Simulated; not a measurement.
# Dielectric function and optical constants of GeSe

Aim: the dielectric function of GeSe, and the optical constants that follow from it. The cell comes from an older database entry, whose edges can differ from later determinations, mostly by under a per cent.

Calculated with an electronic-structure code; DFT, PBE, plane-wave PAW, default files, scalar-relativistic, independent-particle optical response without local fields.

The database entry behind the starting cell differs from later determinations by our own check (about 0.3 % short), so it need not match the best structure at ambient conditions.

## Step 1: The structure

Symmetry: Pnma, No. 62, orthorhombic system. Conventional cell: a = 10.790 Å, b = 3.820 Å, c = 4.380 Å, α = 90.00°, β = 90.00°, γ = 90.00°. Nearest to Se lie 3 Ge at 2.54 to 2.58 Å. Nearest to Ge lie 3 Se at 2.54 to 2.58 Å. Farther neighbours and most contacts between anions are not listed.

## Step 2: Ground state and bands

First the ground state: is it a metal or has it a gap?

This step: DFT, PBE, plane-wave PAW, default files, scalar-relativistic, ground state.

input.yaml reads:

```yaml
crystal:
  lattice:
    - [10.79, 0.0, 0.0]
    - [0.0, 3.82, 0.0]
    - [0.0, 0.0, 4.38]
  atoms:
    - { symbol: Se, position: [0.148, 0.25, 0.503] }
    - { symbol: Se, position: [0.648, 0.25, 0.997] }
    - { symbol: Se, position: [0.352, 0.75, 0.003] }
    - { symbol: Se, position: [0.852, 0.75, 0.497] }
    - { symbol: Ge, position: [0.879, 0.25, 0.106] }
    - { symbol: Ge, position: [0.379, 0.25, 0.394] }
    - { symbol: Ge, position: [0.621, 0.75, 0.606] }
    - { symbol: Ge, position: [0.121, 0.75, 0.894] }
kpoints:
  mp_grid: { grid: [2, 6, 5] }
  band_path:
    path:
      - [[0.0, 0.0, 0.0], [0.0, 0.5, 0.0], [0.0, 0.5, 0.5], [0.0, 0.0, 0.5], [0.0, 0.0, 0.0], [0.5, 0.0, 0.0], [0.5, 0.5, 0.0], [0.5, 0.5, 0.5], [0.5, 0.0, 0.5], [0.5, 0.0, 0.0]]
      - [[0.0, 0.0, 0.5], [0.5, 0.0, 0.5]]
      - [[0.5, 0.5, 0.0], [0.0, 0.5, 0.0]]
      - [[0.0, 0.5, 0.5], [0.5, 0.5, 0.5]]
    npoints: 5
scf:
  occupations: { method: fermi_dirac, width: 0.05 }
  n_extra_bands: 12
hamiltonian:
  xc: pbe
  pseudopotentials: { kind: paw }
output:
  forces: true
  stress: true
  populations: true
  write_bands: true
  write_density: true
  write_potential: true
  elf: true
  volumetric_format: npy
```

Launch:

```
$ dft run input.yaml --threads 4 --pin off --max-ram 8192MiB --backend cpu --events-out ev --progress --plain --runs-dir out
```

Planned after this: spectrum; static response with local fields. Settings of the main run: response mesh 2×6×6, line width 0.15 eV, cutoff 420 eV, fixed occupations.

In doubt: the program warns that the response may not be converged on this k-mesh (in some of the runs), which bears on dielectric and field responses.

**Question.** What will these runs give for the absorption onset, first axis; and main peak of Im epsilon, first axis?

Light drives vertical transitions, so the absorption sets in only above the least direct gap, 0.73 eV, apart from the broadening. At this level (PBE, independent particles) GeSe has a mean ε∞ = 18.6 (17.3 with local fields) and n = 4.45 at 1550 nm (E ∥ x); absorption sets in near 1.2 eV, and Im ε peaks at 3.8 eV (E ∥ x). The gap is indirect (0.67 eV), so absorption without phonons can begin only at the direct gap of 0.73 eV.

- gap on the path: 0.672 eV
- least direct gap on the path: 0.733 eV
- electronic dielectric constant ε∞, mean over x, y and z (by symmetry where fewer were run) (independent particles): 18.6
- absorption onset, first axis (α over 10⁴ cm⁻¹, or the direct gap if that lies higher): 1.17 eV
- main peak of Im epsilon, first axis: 3.85 eV
- photocurrent from vertical transitions in a film 500 nm thick on a perfect mirror (two passes), AM1.5G, no front reflection, all carriers collected: 40.9 mA/cm²
- electronic dielectric constant ε∞, mean over x, y and z (by symmetry where fewer were run) (static response with local fields): 17.3

The absorption coefficient passes 10⁴ cm⁻¹ only at 1.17 eV, 0.43 eV above the least direct gap: the lowest transitions are weak or forbidden for this polarisation, or few states take part. Distinct maxima of Im ε, read by a parabola through the highest points, lie at 2.06 eV (21) and 3.85 eV (23) for E ∥ x. The static values by axis are 17.84 (x), 19.57 (y), 18.54 (z). The f-sum over the summed bands holds 42.9 of the cell's 120 electrons outside the frozen cores, 88 of which lie in bands more than 12 eV below the Fermi level, whose transitions come at higher energies. Up to 14 eV the strength has a mean oscillator energy of 4.0 eV, close to the main peak. In reflection the computed colour is light grey: x = 0.312, y = 0.327, luminous reflectivity 51 %. With local fields and the functional's kernel the static response is 17.3 against 18.6 for independent particles (-7 %). In the base spectrum excitons and phonon-assisted transitions are missing, and so are local fields; PBE gaps are as a rule too small, which pulls the onset down and ε∞ up. In the base run ε includes the program's bounded estimate of what the bands above those summed add.

Measured cost of this study's runs, whether or not they are used above (PBE, GeSe, 8 atoms, k-mesh 2×6×5, cutoff 420 eV), all on 4 threads of AMD EPYC 7R43 (Zen 3), shared host:

| run | dense mesh | wall time |
| --- | --- | --- |
| SCF and bands | – | 18 s |
| SCF and optical response | 2×6×6 | 4.9 min |
| dielectric response | – | 6.1 min |

[Logs are printed without paths, hosts, clocks, repeated set-up lines and the standing remarks that a program may print on its own settings, such as how far it seeks lower states.]

[Hosts, paths, dates, database ids (printed as entryN), source tags and the programs' standing remarks are cut or masked in the printed files.]
